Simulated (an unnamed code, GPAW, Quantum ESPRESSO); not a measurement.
**Simulated XPS, UPS and emission spectra of NaScSe2**

Aim: the valence spectrum of NaScSe2 from He I to hard X-rays, and which orbitals make each feature.

Method: DFT, PBE, plane-wave PAW, default files, scalar-relativistic, in the first sound run; inputs show where later runs differ, in the unnamed code, Quantum ESPRESSO 7.5 and GPAW 26.7.0.

This is a report of a sequence of runs, with most program output left out.

### Step 1. The starting structure

Symmetry: R-3m, No. 166, trigonal system. The conventional cell has a = 3.919 Å, b = 3.919 Å, c = 20.708 Å, α = 90.00°, β = 90.00°, γ = 120.00°. Se has 3 Sc at 2.72 Å and 3 Na at 2.98 Å nearest. Sc has 6 Se at 2.72 Å nearest. Na has 6 Se at 2.98 Å nearest. Farther neighbours and most contacts between anions are not listed.

### Step 2. Self-consistent run, DOS and bands

The base run gives the projected DOS, from which the spectra are built. The DOS is taken on a denser mesh than the density.

File input.yaml:

```yaml
crystal:
  lattice:
    - [1.9595499654, 1.1313467, 6.90267]
    - [-1.9595499654, 1.1313467, 6.90267]
    - [0.0, -2.2626934, 6.90267]
  atoms:
    - { symbol: Se, position: [0.76042, 0.76042, 0.76042] }
    - { symbol: Se, position: [0.23958, 0.23958, 0.23958] }
    - { symbol: Sc, position: [0.5, 0.5, 0.5] }
    - { symbol: Na, position: [0.0, 0.0, 0.0] }
kpoints:
  mp_grid: { grid: [8, 8, 8] }
  band_path:
    path:
      - [[0.0, 0.0, 0.0], [0.5, 0.5, 0.5], [0.815425, 0.184575, 0.5]]
      - [[0.5, -0.184575, 0.184575], [0.5, 0.0, 0.0], [0.0, 0.0, 0.0], [0.342288, -0.342288, 0.0]]
      - [[0.657712, 0.0, 0.342288], [0.5, 0.0, 0.5], [0.0, 0.0, 0.0]]
    npoints: 12
scf:
  occupations: { method: fermi_dirac, width: 0.02 }
  n_extra_bands: 12
hamiltonian:
  xc: pbe
  pseudopotentials: { kind: paw }
output:
  forces: true
  stress: true
  dos:
    projected: true
    de: 0.05
    e_range: [-28, 12]
    nscf_kmesh: { grid: [14, 14, 14] }
  fatbands: true
```

The run is started by

```sh
$ dft run input.yaml --threads 2 --pin off --max-ram 6144MiB --backend cpu --events-out ev --progress --plain --runs-dir out
```

Wall time 30 s (2 threads of Arm Neoverse V1, shared host); peak memory 0.67 GiB; 59 s of CPU time.

This step gave:

* free energy: -14566.7411 eV
* Fermi energy: 7.878 eV
* symmetry operations: 12
* pressure: 1.004 GPa
* gap on the k-mesh: 1.270 eV
* zero of energy: valence-band maximum
* share of occupied states in no projected shell: 0.0052 of the occupied states in the window
* gap on the path: 1.270 eV
* least direct gap on the path: 1.934 eV
* valence top on path: 0 eV

Electronic bands along the path, in eV, zero at the valence-band maximum; v1 is the highest filled band, c1 the lowest empty one:

| point | v4 | v3 | v2 | v1 | c1 | c2 | c3 | c4 |
| --- | --- | --- | --- | --- | --- | --- | --- | --- |
| Γ | -1.74 | -0.44 | 0.00 | 0.00 | 1.93 | 1.93 | 2.15 | 3.45 |
| halfway | -1.72 | -1.19 | -0.05 | -0.05 | 1.94 | 1.94 | 2.29 | 4.01 |
| T | -1.70 | -1.70 | -0.10 | -0.10 | 1.94 | 1.94 | 2.32 | 4.06 |
| halfway | -1.97 | -1.75 | -1.29 | -0.88 | 2.07 | 2.09 | 2.93 | 3.29 |
| H2 | -2.87 | -2.19 | -1.71 | -1.58 | 2.23 | 2.60 | 2.76 | 3.59 |
| jump to H0 | -2.87 | -2.19 | -1.71 | -1.58 | 2.23 | 2.60 | 2.76 | 3.59 |
| halfway | -2.43 | -1.95 | -1.79 | -1.73 | 2.08 | 2.76 | 2.78 | 3.40 |
| L | -2.22 | -1.79 | -1.72 | -1.17 | 1.55 | 2.77 | 2.90 | 3.95 |
| halfway | -2.25 | -1.69 | -0.77 | -0.68 | 1.76 | 2.59 | 2.62 | 3.32 |
| Γ | -1.74 | -0.44 | 0.00 | 0.00 | 1.93 | 1.93 | 2.15 | 3.45 |
| halfway | -2.58 | -1.84 | -1.23 | -0.82 | 2.11 | 2.43 | 2.80 | 3.15 |
| S0 | -3.04 | -2.17 | -1.73 | -1.61 | 2.25 | 2.66 | 2.72 | 3.55 |
| jump to S2 | -3.04 | -2.17 | -1.73 | -1.61 | 2.25 | 2.66 | 2.72 | 3.55 |
| halfway | -2.08 | -1.95 | -1.59 | -1.45 | 1.73 | 2.71 | 2.80 | 3.71 |
| F | -1.67 | -1.65 | -1.48 | -1.27 | 1.27 | 2.77 | 2.91 | 4.14 |
| halfway | -2.17 | -1.69 | -0.77 | -0.71 | 1.77 | 2.52 | 2.56 | 3.63 |
| Γ | -1.74 | -0.44 | 0.00 | 0.00 | 1.93 | 1.93 | 2.15 | 3.45 |

Of the projections kept (Se s, Se p, Sc s, Sc d, Na s, not projected), the largest for each band there; the rest of the weight can lie on other orbitals:

| point | v4 | v3 | v2 | v1 | c1 | c2 | c3 | c4 |
| --- | --- | --- | --- | --- | --- | --- | --- | --- |
| Γ | Se p 0.63 | Se p 0.99 | Se p 0.99 | Se p 0.99 | Sc d 0.98 | Sc d 0.98 | Sc d 0.82 | Na s 0.42 |
| T | Se p 0.63 | Se p 0.63 | Se p 0.99 | Se p 0.99 | Sc d 0.98 | Sc d 0.98 | Sc d 0.77 | Sc d 0.61 |
| H2 | Se p 0.82 | Se p 0.91 | Se p 0.82 | Se p 0.86 | Sc d 0.92 | Sc d 0.83 | Sc d 0.89 | Sc d 0.63 |
| H0 | Se p 0.82 | Se p 0.91 | Se p 0.82 | Se p 0.86 | Sc d 0.92 | Sc d 0.83 | Sc d 0.89 | Sc d 0.63 |
| L | Se p 0.76 | Se p 0.94 | Se p 0.69 | Se p 0.98 | Sc d 0.85 | Sc d 1.00 | Sc d 0.91 | Sc d 0.67 |
| Γ | Se p 0.63 | Se p 0.99 | Se p 0.99 | Se p 0.99 | Sc d 0.98 | Sc d 0.98 | Sc d 0.82 | Na s 0.42 |

The DOS has structure finer than the step of the table below, so its rows give means over 1 eV, whole bins alone (the curve runs from -24.7 to 8.51 eV). Peaks (eV: height): total -23.2: 60, -11.7: 15.7, -1.7: 11.3, 2.8: 10.1; Se 4p -3.2: 5.70, -1.7: 8.41, 3.9: 1.37; Se 4s -11.7: 14.3; Sc 3d -1.7: 2.71, 2.0: 4.04, 2.8: 9.19, 3.9: 3.81; Sc 4s -3.4: 0.315, 6.1: 0.325, 7.2: 0.300, 8.1: 0.362.

* holds the states left over by the projection beside any projected weight of its own, shared among the starred shells. DOS against E, zero at the valence-band maximum; means over each step; 7 of 9 lines; values in states/eV/cell:

| E (eV) | total | Se 4p | Se 4s | Sc 3d | Sc 4s | Na 3s | Sc 4p* |
| --- | --- | --- | --- | --- | --- | --- | --- |
| -24 | 0 | 0 | 0 | 0 | 0 | 0 | 0 |
| -23 | 6.00 | 0.00716 | 0.00133 | 3.8e-4 | 6.8e-4 | 0.00118 | 2.4e-5 |
| -22 | 0 | 0 | 0 | 0 | 0 | 0 | 0 |
| -21 | 0 | 0 | 0 | 0 | 0 | 0 | 0 |
| -20 | 0 | 0 | 0 | 0 | 0 | 0 | 0 |
| -19 | 0 | 0 | 0 | 0 | 0 | 0 | 0 |
| -18 | 0 | 0 | 0 | 0 | 0 | 0 | 0 |
| -17 | 0 | 0 | 0 | 0 | 0 | 0 | 0 |
| -16 | 0 | 0 | 0 | 0 | 0 | 0 | 0 |
| -15 | 0 | 0 | 0 | 0 | 0 | 0 | 0 |
| -14 | 0 | 0 | 0 | 0 | 0 | 0 | 0 |
| -13 | 0.0645 | 3.3e-4 | 0.0426 | 6.5e-5 | 0.0155 | 0.00595 | 5.1e-5 |
| -12 | 3.91 | 0.0169 | 3.39 | 0.158 | 0.198 | 0.122 | 0.0162 |
| -11 | 0.0288 | 5.3e-5 | 0.0265 | 0.00193 | 2.7e-5 | 1.4e-4 | 1.1e-4 |
| -10 | 0 | 0 | 0 | 0 | 0 | 0 | 0 |
| -9 | 0 | 0 | 0 | 0 | 0 | 0 | 0 |
| -8 | 0 | 0 | 0 | 0 | 0 | 0 | 0 |
| -7 | 0 | 0 | 0 | 0 | 0 | 0 | 0 |
| -6 | 0 | 0 | 0 | 0 | 0 | 0 | 0 |
| -5 | 0 | 0 | 0 | 0 | 0 | 0 | 0 |
| -4 | 0.959 | 0.693 | 0.0123 | 0.107 | 0.104 | 0.0389 | 0.00211 |
| -3 | 3.19 | 2.54 | 0.0511 | 0.316 | 0.137 | 0.109 | 0.0266 |
| -2 | 4.68 | 3.67 | 0.0268 | 0.853 | 0.0334 | 0.0400 | 0.0334 |
| -1 | 2.85 | 2.52 | 0.0175 | 0.227 | 0.0108 | 0.0198 | 0.0269 |
| 0 | 0.320 | 0.298 | 7.1e-4 | 0.0161 | 7.8e-4 | 4.9e-4 | 0.00208 |
| 1 | 0.148 | 0.0110 | 6.3e-4 | 0.123 | 0.00202 | 0.00346 | 0.00356 |
| 2 | 2.83 | 0.228 | 0.0134 | 2.43 | 0.0278 | 0.0538 | 0.0394 |
| 3 | 4.11 | 0.350 | 0.0764 | 3.39 | 0.0374 | 0.164 | 0.0429 |
| 4 | 2.98 | 0.646 | 0.120 | 1.89 | 0.0185 | 0.103 | 0.104 |
| 5 | 1.09 | 0.114 | 0.0558 | 0.0811 | 0.128 | 0.330 | 0.191 |
| 6 | 2.44 | 0.218 | 0.0587 | 0.109 | 0.267 | 0.409 | 0.688 |
| 7 | 2.60 | 0.149 | 0.0282 | 0.0869 | 0.233 | 0.208 | 0.947 |
| 8 | 2.98 | 0.128 | 0.0207 | 0.0523 | 0.245 | 0.0906 | 1.22 |

Sums over each group's atoms; a table of it gives point samples, which can step over narrow peaks. DOS of the group against E, zero at the valence-band maximum; values in states/eV:

| E (eV) | Se1: Se 4p | Se1: Se 4s | Sc3: Sc 3d | Sc3: Sc 4s | Na4: Na 3s | Na4: Na 2p |
| --- | --- | --- | --- | --- | --- | --- |
| -13 | 0 | 0 | 0 | 0 | 0 | 0 |
| -12 | 0.0169 | 1.93 | 0.0403 | 0.235 | 0.109 | 0 |
| -11 | 0 | 0 | 0 | 0 | 0 | 0 |
| -10 | 0 | 0 | 0 | 0 | 0 | 0 |
| -9 | 0 | 0 | 0 | 0 | 0 | 0 |
| -8 | 0 | 0 | 0 | 0 | 0 | 0 |
| -7 | 0 | 0 | 0 | 0 | 0 | 0 |
| -6 | 0 | 0 | 0 | 0 | 0 | 0 |
| -5 | 0 | 0 | 0 | 0 | 0 | 0 |
| -4 | 0.458 | 0.00557 | 0.0751 | 0.0755 | 0.0303 | 0 |
| -3 | 2.25 | 0.0540 | 0.269 | 0.0876 | 0.0776 | 0 |
| -2 | 3.79 | 0.0244 | 0.807 | 0.0398 | 0.0432 | 0 |
| -1 | 2.59 | 0.0155 | 0.212 | 0.00857 | 0.0255 | 0 |
| 0 | 0.103 | 3.1e-5 | 0.00234 | 3.8e-5 | 6.4e-6 | 0 |
| 1 | 0 | 0 | 0 | 0 | 0 | 0 |
| 2 | 0.266 | 0.0124 | 3.42 | 0.0404 | 0.0421 | 0 |
| 3 | 0.167 | 0.0349 | 2.05 | 0.0514 | 0.0587 | 0 |
| 4 | 0.979 | 0.171 | 2.77 | 0.0158 | 0.0665 | 0 |
| 5 | 0.112 | 0.0596 | 0.0808 | 0.132 | 0.336 | 0 |
| 6 | 0.254 | 0.0614 | 0.125 | 0.287 | 0.452 | 0 |
| 7 | 0.153 | 0.0273 | 0.104 | 0.220 | 0.217 | 0 |
| 8 | 0.141 | 0.0215 | 0.0524 | 0.284 | 0.0917 | 0 |

Simulated valence spectra by photon energy, shown to 13 eV, since a deeper line would dwarf them at some energies; the 100 % can be that line's tail at the edge; this run's widths, added to any smearing of the DOS itself: Gaussian 0.1 eV, Lorentzian 0.1 eV plus 0.05 an eV of depth. The intensity by binding energy, zero at the valence-band maximum; values in % of the maximum within 13 eV:

| binding energy (eV) | 21.2 eV | 100 eV | 1486.7 eV | 5950 eV |
| --- | --- | --- | --- | --- |
| -1.0 | 0.708 | 0.860 | 0.857 | 0.403 |
| -0.5 | 1.16 | 1.15 | 1.36 | 0.612 |
| 0.0 | 3.87 | 2.30 | 4.36 | 1.84 |
| 0.5 | 20.9 | 10.2 | 23.1 | 9.49 |
| 1.0 | 45.6 | 23.9 | 50.1 | 20.6 |
| 1.5 | 67.9 | 51.4 | 71.7 | 29.6 |
| 2.0 | 63.7 | 56.8 | 65.5 | 26.9 |
| 2.5 | 35.0 | 28.2 | 37.3 | 15.6 |
| 3.0 | 40.7 | 26.5 | 45.8 | 19.9 |
| 3.5 | 38.2 | 26.6 | 43.5 | 19.1 |
| 4.0 | 12.0 | 9.55 | 13.7 | 6.05 |
| 4.5 | 2.53 | 2.51 | 3.08 | 1.48 |
| 5.0 | 1.22 | 1.62 | 1.66 | 0.886 |
| 5.5 | 0.752 | 1.35 | 1.19 | 0.713 |
| 6.0 | 0.519 | 1.26 | 0.993 | 0.667 |
| 6.5 | 0.384 | 1.24 | 0.922 | 0.687 |
| 7.0 | 0.296 | 1.29 | 0.931 | 0.756 |
| 7.5 | 0.236 | 1.37 | 1.01 | 0.880 |
| 8.0 | 0.193 | 1.51 | 1.16 | 1.08 |
| 8.5 | 0.161 | 1.72 | 1.43 | 1.38 |
| 9.0 | 0.137 | 2.04 | 1.87 | 1.88 |
| 9.5 | 0.117 | 2.57 | 2.66 | 2.74 |
| 10.0 | 0.102 | 3.56 | 4.20 | 4.42 |
| 10.5 | 0.0895 | 5.79 | 7.84 | 8.36 |
| 11.0 | - | 12.8 | 19.5 | 21.0 |
| 11.5 | - | 43.3 | 70.6 | 76.4 |
| 12.0 | - | 40.7 | 68.3 | 73.6 |
| 12.5 | - | 16.9 | 27.2 | 29.2 |

Maxima picked by a test of local sharpness, so broad peaks and shoulders can be missing; peaks within 0.45 eV of a curve's cut are left out. Valence peaks, by row:

| photon energy (eV) | binding energy (eV) | height (% of the maximum within 13 eV) | main shell | its share (%) |
| --- | --- | --- | --- | --- |
| 21.2 | 3.216 | 59.29 | Se 4p | 92.72 |
| 21.2 | 1.716 | 100 | Se 4p | 84.85 |
| 100 | 23.22 | 487.9 | Na 2p | 99.98 |
| 100 | 11.72 | 55.93 | Se 4s | 80.43 |
| 100 | 3.216 | 35.75 | Sc 3d | 62.19 |
| 100 | 1.716 | 100 | Sc 3d | 82.68 |
| 1487 | 23.22 | 25.08 | Na 2p | 99.16 |
| 1487 | 11.72 | 92.53 | Se 4s | 98.55 |
| 1487 | 3.216 | 67.15 | Se 4p | 93.61 |
| 1487 | 1.716 | 100 | Se 4p | 97.01 |
| 5950 | 11.72 | 100 | Se 4s | 99.3 |
| 5950 | 3.216 | 29.01 | Se 4p | 87.52 |
| 5950 | 1.716 | 40.84 | Se 4p | 95.97 |

Shapes are the site's partial DOS without matrix elements, which overweights lines from ligand s bands. Intensity against emission energy less the core level's binding energy, zero at the valence-band maximum; read off at these points; values in % of the unpolarised maximum:

| emission energy less the core level's binding energy (eV) | Se K-beta valence | Se K-beta valence, E along x | Se K-beta valence, E along y | Se K-beta valence, E along z | Se L3-N1 | Sc L-alpha |
| --- | --- | --- | --- | --- | --- | --- |
| -24 | 0.507 | 0.497 | 0.497 | 0.526 | 0.530 | 0.0500 |
| -23 | 0.560 | 0.549 | 0.549 | 0.582 | 0.632 | 0.0633 |
| -22 | 0.591 | 0.583 | 0.583 | 0.608 | 0.741 | 0.0572 |
| -21 | 0.630 | 0.624 | 0.624 | 0.642 | 0.897 | 0.0615 |
| -20 | 0.688 | 0.683 | 0.683 | 0.698 | 1.12 | 0.0717 |
| -19 | 0.765 | 0.761 | 0.761 | 0.775 | 1.45 | 0.0867 |
| -18 | 0.862 | 0.858 | 0.858 | 0.872 | 1.95 | 0.109 |
| -17 | 0.983 | 0.978 | 0.978 | 0.993 | 2.77 | 0.143 |
| -16 | 1.13 | 1.13 | 1.13 | 1.15 | 4.23 | 0.200 |
| -15 | 1.33 | 1.32 | 1.32 | 1.34 | 7.24 | 0.314 |
| -14 | 1.59 | 1.58 | 1.58 | 1.61 | 15.0 | 0.606 |
| -13 | 1.95 | 1.93 | 1.93 | 1.98 | 41.0 | 1.92 |
| -12 | 2.39 | 2.38 | 2.38 | 2.43 | 96.0 | 10.5 |
| -11 | 2.88 | 2.87 | 2.87 | 2.91 | 64.1 | 5.90 |
| -10 | 3.56 | 3.55 | 3.55 | 3.58 | 21.5 | 1.19 |
| -9 | 4.64 | 4.63 | 4.63 | 4.66 | 9.39 | 0.610 |
| -8 | 6.38 | 6.37 | 6.37 | 6.40 | 5.20 | 0.520 |
| -7 | 9.38 | 9.38 | 9.38 | 9.39 | 3.33 | 0.610 |
| -6 | 15.2 | 15.2 | 15.2 | 15.1 | 2.39 | 0.938 |
| -5 | 27.8 | 27.8 | 27.8 | 27.6 | 2.03 | 2.24 |
| -4 | 53.7 | 53.7 | 53.7 | 53.7 | 2.67 | 17.1 |
| -3 | 83.4 | 82.9 | 82.9 | 84.4 | 3.46 | 41.5 |
| -2 | 99.6 | 99.1 | 99.1 | 101 | 2.76 | 92.7 |
| -1 | 84.9 | 84.2 | 84.2 | 86.2 | 1.97 | 41.3 |
| 0 | 48.4 | 48.2 | 48.2 | 48.9 | 0.976 | 5.84 |
| 1 | 24.2 | 24.2 | 24.2 | 24.3 | 0.625 | 1.24 |

Sums over each group's atoms; left-over states aren't shared out by site. Site centres, by row:

| group | element | shell | occupied states | centre of occupied part (eV) | centre up to the window's top (eV) |
| --- | --- | --- | --- | --- | --- |
| Se1 | Se | 4s | 3.569 | -11.52 | -9.976 |
| Se1 | Se | 4p | 9.749 | -2.118 | -1.082 |
| Sc3 | Sc | 4s | 0.4999 | -7.035 | 1.896 |
| Sc3 | Sc | 3d | 1.681 | -3.041 | 1.944 |
| Na4 | Na | 3s | 0.3378 | -6.364 | 3.062 |
| Na4 | Na | 2p | 5.989 | -23.22 | -23.22 |

The spectra weight each projected shell by its atomic cross section (Dirac–Hartree–Slater) and angular factor, for linear light with the analyser at 0° from the polarisation. Broadening, on top of any smearing of the DOS itself: a Gaussian of 0.1 eV and a Lorentzian of 0.1 eV plus 0.05 times the binding energy (full widths), Fermi edge at 300 K. Curves are cut 10 eV under the photon energy, above any shell that the free atom's threshold puts out of reach, or at the lower edge of the window: 10.7 eV at 21.2 eV, 24.7 eV at 100 eV, 24.7 eV at 1486.7 eV and 24.7 eV at 5950 eV. A star in tables and legends marks shells that hold the states left over by the projection (0.5 % of the filled ones), a stand-in for orbitals that the files don't project on. Dipole terms alone, which is rough above 3 keV; no background, satellites or final-state effects.

Share of each shell in the spectrum's area (%), by photon energy:

| shell | 21.2 eV | 100 eV | 1486.7 eV | 5950 eV |
| --- | --- | --- | --- | --- |
| Se 4s | 0.0 | 5.3 | 33.7 | 61.8 |
| Se 4p | 90.2 | 2.7 | 51.5 | 35.0 |
| Sc 3d | 9.6 | 9.2 | 0.5 | 0.0 |
| Na 2p | 0.0 | 82.4 | 13.2 | 1.9 |

At this level the gap is 1.27 eV on the path.

(Continued in part 2 of 3.)

[Logs are printed without paths, hosts, clocks, repeated set-up lines and the standing remarks that a program may print on its own settings, such as how far it seeks lower states.]

[Hosts, paths, dates, database ids (printed as entryN), source tags and the programs' standing remarks are cut or masked in the printed files.]

[Maps of the electrostatic potential energy from the unnamed code leave out the sawtooth potential of an applied field or a dipole correction, so their vacuum need not be flat; work functions include it.]

[Peak lists hold at most the 14 tallest peaks of each spectrum; further lines can be left out.]
